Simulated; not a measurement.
**Ba3N (P6_3/mcm): relaxation for a chemical potential**

Wanted: Ba3N (P6_3/mcm) at rest, in the settings of the defect cells.

Calculated with an electronic-structure code; plane-wave PAW DFT, r2SCAN; relaxation of a reference phase for chemical potentials; PAW set soft_1.

## (1) Starting point

Symmetry: P6_3/mcm, No. 193, hexagonal system. Conventional cell: a = 7.796 Å, b = 7.796 Å, c = 7.111 Å, α = 90.00°, β = 90.00°, γ = 120.00°. Ba has 2 N at 2.75 Å nearest. Nearest to N lie 6 Ba at 2.75 Å. Farther neighbours and most contacts between anions are not listed.

## (2) Reference phase

Cell and atoms are relaxed together, until forces and stress fall under their thresholds.

Contents of r2scan/input.yaml:

```yaml
crystal:
  lattice:
    - [7.7955916, 0.0, 0.0]
    - [-3.8977958, 6.7511803, 0.0]
    - [0.0, 0.0, 7.111021]
  atoms:
    - { symbol: Ba, position: [0.0, 0.73069501, 0.75] }
    - { symbol: Ba, position: [0.0, 0.26930499, 0.25] }
    - { symbol: Ba, position: [0.73069501, 0.73069501, 0.25] }
    - { symbol: Ba, position: [0.73069501, 0.0, 0.75] }
    - { symbol: Ba, position: [0.26930499, 0.26930499, 0.75] }
    - { symbol: Ba, position: [0.26930499, 0.0, 0.25] }
    - { symbol: "N", position: [0.0, 0.0, 0.5] }
    - { symbol: "N", position: [0.0, 0.0, 0.0] }
basis:
  ecutwfc: 500
  xc_grid: 2
hamiltonian:
  xc: r2scan
  pseudopotentials: { kind: paw, paw: { folder: soft_1 } }
kpoints:
  mp_grid: { grid: [6, 6, 6] }
scf:
  occupations: { method: fermi_dirac, width: 0.05 }
  max_iter: 150
output:
  forces: true
  stress: true
relax:
  f_tol: 0.01
  max_steps: 60
  cell: {}
checkpoint:
  write: "../r2scan.run"
  compress: false
  write_wavefunctions: false
  write_every: 100000
```

The run is started by

```bash
$ dft run input.yaml --threads 4 --pin off --max-ram 6594MiB --backend cpu --events-out ev --progress --plain --runs-dir out
```

Numbers of over 12 decimals in the logs are rounded to 6 here.

What it wrote:

```text
[... repeated set-up lines and file paths are left out, and long positions are rounded to six places ...]
Engine: dft, aarch64-unknown-linux-gnu
Pseudopotentials: kind: paw
Pseudopotential: Ba, paw, valence charge 10, recommended cutoff 500 eV (meta_gga), soft_1/Ba.paw
Pseudopotential: N, paw, valence charge 5, recommended cutoff 500 eV (meta_gga), soft_1/N.paw
Functional definition: r2SCAN
  parameter k0 = 0.174
  parameter k1 = 0.065
  parameter a1 = 4.9479
  exchange = r2scan_x(k0 = k0, k1 = k1, a1 = a1)
  correlation = r2scan_c
Crystal: 8 atoms, lattice volume = 374.249 Å³
Basis set: ecut = 500 eV, 9475 PW (Γ), exchange–correlation on 120×120×108 points (8 copies of the dense FFT grid, shifted against one another)
Bands: 43, of which v1, the nominal top of the filled ones, is band 35 counted from 1 (34 counted from 0)
Symmetry: 24 space group operations
Space group: P63/mcm (ITA 193), of the structure as read, at distance tolerance 7.2e-5 Å
k-points: 28 of 216
Non-local potential: Ba, projectors of the file, l = 0: 3, l = 1: 2, l = 2: 2, l = 3: 2
Non-local potential: N, projectors of the file, l = 0: 2, l = 1: 2, l = 2: 1
PAW form: soft (Blöchl's): semilocal exchange-correlation on the pseudo side does not see the compensation charge
PAW frozen core: Ba, regenerated for the run's functional (the file was generated under x = pbe(κ = 0.804, μ = 0.219515), c = pbe(β = 0.066725))
PAW frozen core: N, regenerated for the run's functional (the file was generated under x = pbe(κ = 0.804, μ = 0.219515), c = pbe(β = 0.066725))
PAW one-centre angular grid: Ba, 302 points (default); XC on 160 Gauss nodes
PAW one-centre angular grid: N, 302 points (default); XC on 160 Gauss nodes
Initial density: superposition of atomic densities (chi_scale 0.1, normalization cell, long waves kept (reshape's long-wave potential 0.16 eV rms))
Initial wavefunctions: pseudopotential atomic-orbital guess
Functional: x = r2scan, c = r2scan; τ floored in thin density (d = 2e-4 eV/Å³)
iter 1 solved again at ethr=2.45e-3 eV; its pass at ethr=3.10e-3 eV (dr2=1.71e0 eV) is discarded
SCF iter   1: F=—  HF=-36560.264343 eV  |F-HF|=—  |Δ(HF+E_count)|=         —  Δρ=2.38e-2  dr2=1.72e0  dr2_τ=3.40e-2  ethr=2.45e-3  ⟨swp⟩=1.0  Hψ=7823  notcnv=0
preconditioner: auto → Kerker (q_TF=auto, 2.063 Å⁻¹)  [metal: Δε(μ)=0.041 eV  Ē_g=2.602 eV  σ=0.050 eV  W_gap=0.20  n_scr=70 (ndim 8)  ℏωp=8.1 eV  f_vac=0.000  D(μ)=5.44/eV (n_scr^D=26)]
SCF iter   2: F=—  HF=-36560.805612 eV  |F-HF|=—  |Δ(HF+E_count)|=   5.41e-1  Δρ=1.08e-2  dr2=1.08e0  dr2_τ=4.93e-2  ethr=2.45e-3  ⟨swp⟩=2.0  Hψ=1682  notcnv=0
SCF iter   3: F=—  HF=-36560.806892 eV  |F-HF|=—  |Δ(HF+E_count)|=   1.28e-3  Δρ=7.92e-3  dr2=3.60e-1  dr2_τ=1.34e-2  ethr=1.54e-3  ⟨swp⟩=2.0  Hψ=1889  notcnv=0
SCF iter   4: F=—  HF=-36560.817611 eV  |F-HF|=—  |Δ(HF+E_count)|=   1.07e-2  Δρ=3.57e-3  dr2=7.92e-2  dr2_τ=1.20e-3  ethr=5.15e-4  ⟨swp⟩=2.4  Hψ=1536  notcnv=0
SCF iter   5: F=—  HF=-36560.821365 eV  |F-HF|=—  |Δ(HF+E_count)|=   3.75e-3  Δρ=9.58e-4  dr2=5.73e-3  dr2_τ=7.90e-5  ethr=1.13e-4  ⟨swp⟩=3.1  Hψ=2323  notcnv=0
SCF iter   6: F=—  HF=-36560.822440 eV  |F-HF|=—  |Δ(HF+E_count)|=   1.08e-3  Δρ=1.80e-4  dr2=3.20e-4  dr2_τ=1.16e-6  ethr=8.19e-6  ⟨swp⟩=3.0  Hψ=2304  notcnv=0
SCF iter   7: F=—  HF=-36560.822529 eV  |F-HF|=—  |Δ(HF+E_count)|=   8.83e-5  Δρ=6.12e-5  dr2=3.60e-5  dr2_τ=3.01e-7  ethr=4.57e-7  ⟨swp⟩=2.0  Hψ=1975  notcnv=0
SCF iter   8: F=—  HF=-36560.822448 eV  |F-HF|=—  |Δ(HF+E_count)|=   8.07e-5  Δρ=3.05e-5  dr2=9.11e-6  dr2_τ=2.35e-7  ethr=5.14e-8  ⟨swp⟩=2.2  Hψ=1978  notcnv=0
SCF iter   9: F=—  HF=-36560.822447 eV  |F-HF|=—  |Δ(HF+E_count)|=   4.02e-7  Δρ=5.46e-6  dr2=2.14e-7  dr2_τ=1.81e-9  ethr=1.30e-8  ⟨swp⟩=2.0  Hψ=1461  notcnv=0
SCF iter  10: F=-36560.822448 eV  HF=-36560.822448 eV  |F-HF|=1.27e-8  |Δ(HF+E_count)|=   1.14e-7  Δρ=1.79e-6  dr2=2.33e-8  dr2_τ=3.81e-10  ethr=1.43e-10  ⟨swp⟩=5.0  Hψ=4329  notcnv=0
SCF 1 converged in 10 iterations: F = -36560.822448 eV  dr2 = 2.33e-8
  greatest PAW one-centre occupation: 0.954 electrons in one spin orbital (limit 2), on the Ba atom at site 4 (counted from 0), in its partial waves of l = 0
relax step   1: F+E_penalty+E_count = -36560.82244759 eV  Δ(F+E_penalty+E_count) = +0.000e0 eV  max|allowed force component| = 2.136e-1 eV/Å  Δτ_max = 0.0000 Å  P = -0.606 GPa  Ω = 374.249 Å³  (10 SCF iters, dr2 threshold 1.00e-7 eV, accepted)
[... the SCF cycles and remarks between the steps are left out from here to the last step ...]
relax step   2: F+E_penalty+E_count = -36560.55972470 eV  Δ(F+E_penalty+E_count) = +2.627e-1 eV  max|allowed force component| = 9.681e-1 eV/Å  Δτ_max = 0.1251 Å  P = +1.439 GPa  Ω = 373.158 Å³  energy of the carried Pulay correction = +6.555e-5 eV  (8 SCF iters, dr2 threshold 8.00e-7 eV, rejected (line search))
relax step   3: F+E_penalty+E_count = -36560.84650992 eV  Δ(F+E_penalty+E_count) = -2.406e-2 eV  max|allowed force component| = 2.624e-2 eV/Å  Δτ_max = 0.0145 Å  P = -0.080 GPa  Ω = 368.801 Å³  energy of the carried Pulay correction = +3.291e-4 eV  (12 SCF iters, accepted)
relax step   4: F+E_penalty+E_count = -36560.84701906 eV  Δ(F+E_penalty+E_count) = -5.091e-4 eV  max|allowed force component| = 8.095e-4 eV/Å  Δτ_max = 0.0022 Å  P = +0.005 GPa  Ω = 368.015 Å³  energy of the carried Pulay correction = +3.770e-4 eV  (6 SCF iters, dr2 threshold 4.30e-8 eV, accepted)
Initial wavefunctions: pseudopotential atomic-orbital guess (no wavefunctions were taken with the density)
iter 1 solved again at ethr=2.94e-8 eV; its pass at ethr=3.10e-3 eV (dr2=2.06e-5 eV) is discarded
SCF iter   1: F=—  HF=-36560.846760 eV  |F-HF|=—  |Δ(HF+E_count)|=         —  Δρ=1.12e-5  dr2=5.57e-8  dr2_τ=1.83e-7  ethr=2.94e-8  ⟨swp⟩=4.6  Hψ=10478  notcnv=0
SCF iter   2: F=—  HF=-36560.846667 eV  |F-HF|=—  |Δ(HF+E_count)|=   9.32e-5  Δρ=5.90e-6  dr2=2.14e-8  dr2_τ=2.83e-8  ethr=7.96e-11  ⟨swp⟩=2.5  Hψ=2237  notcnv=0
SCF iter   3: F=—  HF=-36560.846667 eV  |F-HF|=—  |Δ(HF+E_count)|=   9.09e-8  Δρ=1.45e-6  dr2=1.27e-8  dr2_τ=1.30e-9  ethr=3.06e-11  ⟨swp⟩=2.0  Hψ=2143  notcnv=0
SCF iter   4: F=—  HF=-36560.846667 eV  |F-HF|=—  |Δ(HF+E_count)|=  6.55e-11  Δρ=4.72e-7  dr2=1.75e-9  dr2_τ=5.06e-11  ethr=1.82e-11  ⟨swp⟩=2.0  Hψ=1465  notcnv=0
SCF iter   5: F=—  HF=-36560.846667 eV  |F-HF|=—  |Δ(HF+E_count)|=  5.46e-10  Δρ=1.53e-7  dr2=1.73e-10  dr2_τ=1.66e-11  ethr=2.50e-12  ⟨swp⟩=2.4  Hψ=2055  notcnv=0
SCF iter   6: F=-36560.846667 eV  HF=-36560.846667 eV  |F-HF|=5.82e-11  |Δ(HF+E_count)|=  2.26e-10  Δρ=5.25e-8  dr2=2.13e-11  dr2_τ=3.42e-13  ethr=1.00e-12  ⟨swp⟩=5.0  Hψ=4368  notcnv=0
SCF 5 converged in 6 iterations: F = -36560.846667 eV  dr2 = 2.13e-11
relax step   5: F+E_penalty+E_count = -36560.84666688 eV  Δ(F+E_penalty+E_count) = +3.522e-4 eV  max|allowed force component| = 8.965e-4 eV/Å  Δτ_max = 0.0000 Å  P = +0.005 GPa  Ω = 368.015 Å³  stress off target by 5.52e-3 GPa  SCF on the basis re-selected at this cell (its energy is not comparable with the rows above)  (6 SCF iters)
basis re-selected at this cell: Δ(F+E_penalty+E_count) = +3.522e-4 eV, ΔP = -0.000 GPa vs the last step (what re-selecting the basis moved, of the pressure what is left beyond the Pulay correction that the steps carried, after the strain that the cell walked [...]
SCF converged after 6 iterations
Free energy (F): -36560.846667 eV
Harris-Foulkes:  -36560.846667 eV  (|F-HF|=5.82e-11)
Internal energy: -36560.798451 eV  (E = F + TS)
E sigma→0 (E₀):  -36560.822559 eV
Entropy (-TS):   -0.048215 eV (-6.027 meV/atom)
Fermi energy:    6.455848 eV
--- Per-component energies (eV) ---
  E_band       = -502.286956
  E_kinetic    = 1203.152523
  E_local      = -3896.234399  (includes V_loc(G=0)·N_el)
  E_nonlocal   = 623.466892
  E_hartree    = 1400.411002
  E_xc         = -1211.990568
  E_vxc        = -990.906044  (∫ρ·V_xc dr)
  E_paw        = -31607.179770  (= ΣΔE_a)
  E_vpaw       = -294.200899  (= ΣTr[D̂ρ^β])
  E_aug_tail   = 0.000003  (compensation charges beyond the density's cutoff)
  E_vtau       = 51.612941  (kinetic-family band-sum trace: ∫τ·v_τ [+ j·A + Jᵃ·Aᵃ] dr)
  E_ewald      = -3072.787518
  E_core_change = 0.363384  (= ΣΔE_core)
  E_smearing   = -0.048215  (= −TS)
  E_closure    = 0.000000  (closes the sum)
  Σ components = -36560.846667   (vs F -36560.846667, Δ=0.00e0)
--- Forces (eV/Å), atoms counted from 1 ---
  atom   1  Ba     0.00044825    -0.00077640    -0.00000000
  atom   2  Ba    -0.00044825     0.00077640     0.00000000
  atom   3  Ba    -0.00044825    -0.00077640     0.00000000
  atom   4  Ba    -0.00089651     0.00000000    -0.00000000
  atom   5  Ba     0.00044825     0.00077640    -0.00000000
  atom   6  Ba     0.00089651    -0.00000000     0.00000000
  atom   7  N      0.00000000     0.00000000     0.00000000
  atom   8  N      0.00000000     0.00000000     0.00000000
  max |Σ_I F_I| component: 6.94e-18 eV/Å
--- Stress (GPa, compression-positive) ---
        0.004066      -0.000000       0.000000
       -0.000000       0.004066       0.000000
        0.000000       0.000000       0.005522
  P = ⅓ Tr σ = 0.0046 GPa (0.046 kbar)
--- Relaxed structure (4 steps of the walk, 3 accepted, 1 SCFs on fresh bases) ---
  F+E_penalty+E_count = -36560.84666688 eV   max|allowed force component| = 8.965e-4 eV/Å   (the final SCF, on the basis selected at the relaxed cell)
  cell:  # Å, volume = 368.0153 Å³
    - [7.772850, 0.0, 0.0]
    - [-3.886425, 6.731486, 0.0]
    - [0.0, 0.0, 7.033550]
  atoms:
    - { symbol: Ba, position: [1.1102230246251565e-16, 0.732844, 0.75] }
    - { symbol: Ba, position: [5.551115123125783e-17, 0.267156, 0.25] }
    - { symbol: Ba, position: [0.732844, 0.732844, 0.25] }
    - { symbol: Ba, position: [0.732844, 0, 0.75] }
    - { symbol: Ba, position: [0.267156, 0.267156, 0.75] }
    - { symbol: Ba, position: [0.267156, 0, 0.25] }
    - { symbol: N, position: [-1.213002608329342e-19, 0, 0.5] }
    - { symbol: N, position: [-1.213002608329342e-19, 0, 0] }
```

Wall time 83 s (4 threads of Arm Neoverse V1, shared host); peak memory 1.4 GiB.

The steps of the relaxation:

| step | energy less that of the first step (eV) | largest force component (eV/Å) | pressure (GPa) | volume (Å³) |
| --- | --- | --- | --- | --- |
| 1 | 0.0000 | 0.2136 | -0.61 | 374.25 |
| 2 | 0.2627 | 0.9681 | 1.44 | 373.16 |
| 3 | -0.0241 | 0.0262 | -0.08 | 368.80 |
| 4 | -0.0246 | 0.0008 | 0.01 | 368.02 |
| 5* | -0.0242 | 0.0009 | 0.00 | 368.02 |

Relaxation steps marked * repeat the geometry before them on a plane-wave basis chosen anew for their cell, so energy and pressure can jump there. Relaxation step 2 was tried and not accepted.

The run keeps the 24 symmetry operations that it works with, so distortions that break them were not tested.

| conventional cell, symmetrised | before | after | change |
| --- | --- | --- | --- |
| a (Å) | 7.796 | 7.773 | -0.3 % |
| b (Å) | 7.796 | 7.773 | -0.3 % |
| c (Å) | 7.111 | 7.034 | -1.1 % |
| volume (Å³/atom) | 46.78 | 46.00 | -1.7 % |

The atoms that moved most (Å, as changes of fractional coordinates times the final cell):

| atom | dx | dy | dz | length |
| --- | --- | --- | --- | --- |
| Ba6 | -0.017 | 0.000 | 0.000 | 0.017 |
| Ba1 | -0.008 | 0.014 | 0.000 | 0.017 |
| Ba3 | 0.008 | 0.014 | 0.000 | 0.017 |
| Ba5 | -0.008 | -0.014 | 0.000 | 0.017 |
| Ba2 | 0.008 | -0.014 | 0.000 | 0.017 |
| Ba4 | 0.017 | 0.000 | 0.000 | 0.017 |

Final coordinates:

```xyz
8
Lattice="7.7729 0.0000 0.0000 -3.8864 6.7315 0.0000 0.0000 0.0000 7.0336" Properties=species:S:1:pos:R:3 pbc="T T T"
Ba   -2.8481    4.9331    5.2752
Ba   -1.0383    1.7984    1.7584
Ba    2.8481    4.9331    1.7584
Ba    5.6963    0.0000    5.2752
Ba    1.0383    1.7984    5.2752
Ba    2.0766    0.0000    1.7584
N     0.0000    0.0000    3.5168
N     0.0000    0.0000    0.0000
```

This step gave:

```yaml
energy_per_atom_on_the_program_s_zero: -4570.1028 eV
```

The relaxation ends with a largest force component of 9.0e-4 eV/Å and a pressure of 0.00 GPa.

## (3) Results

```
formation energy from Ba (bcc) and N (N2 molecule) : -0.452 eV/atom
volume per atom, start and end                     : 46.78 and 46.00 Å³
cell vectors at the end, lengths                   : 7.773, 7.773, 7.034 Å
```

In words: The cell shrank by 1.7 % in volume. First to last step the energy falls by 0.024 eV, across changes of basis; the largest move, 0.017 Å, is that of Ba6 and 5 other atoms alike. The energy per atom is on the program's own zero and has a meaning only in differences between runs alike.

[Logs are printed without paths, hosts, clocks, repeated set-up lines and the standing remarks that a program may print on its own settings, such as how far it seeks lower states.]

[Elemental Th, Pa, Ac and Ra were run at their measured lattice, without relaxation.]

[Hosts, paths, dates, database ids (printed as entryN), source tags and the programs' standing remarks are cut or masked in the printed files.]
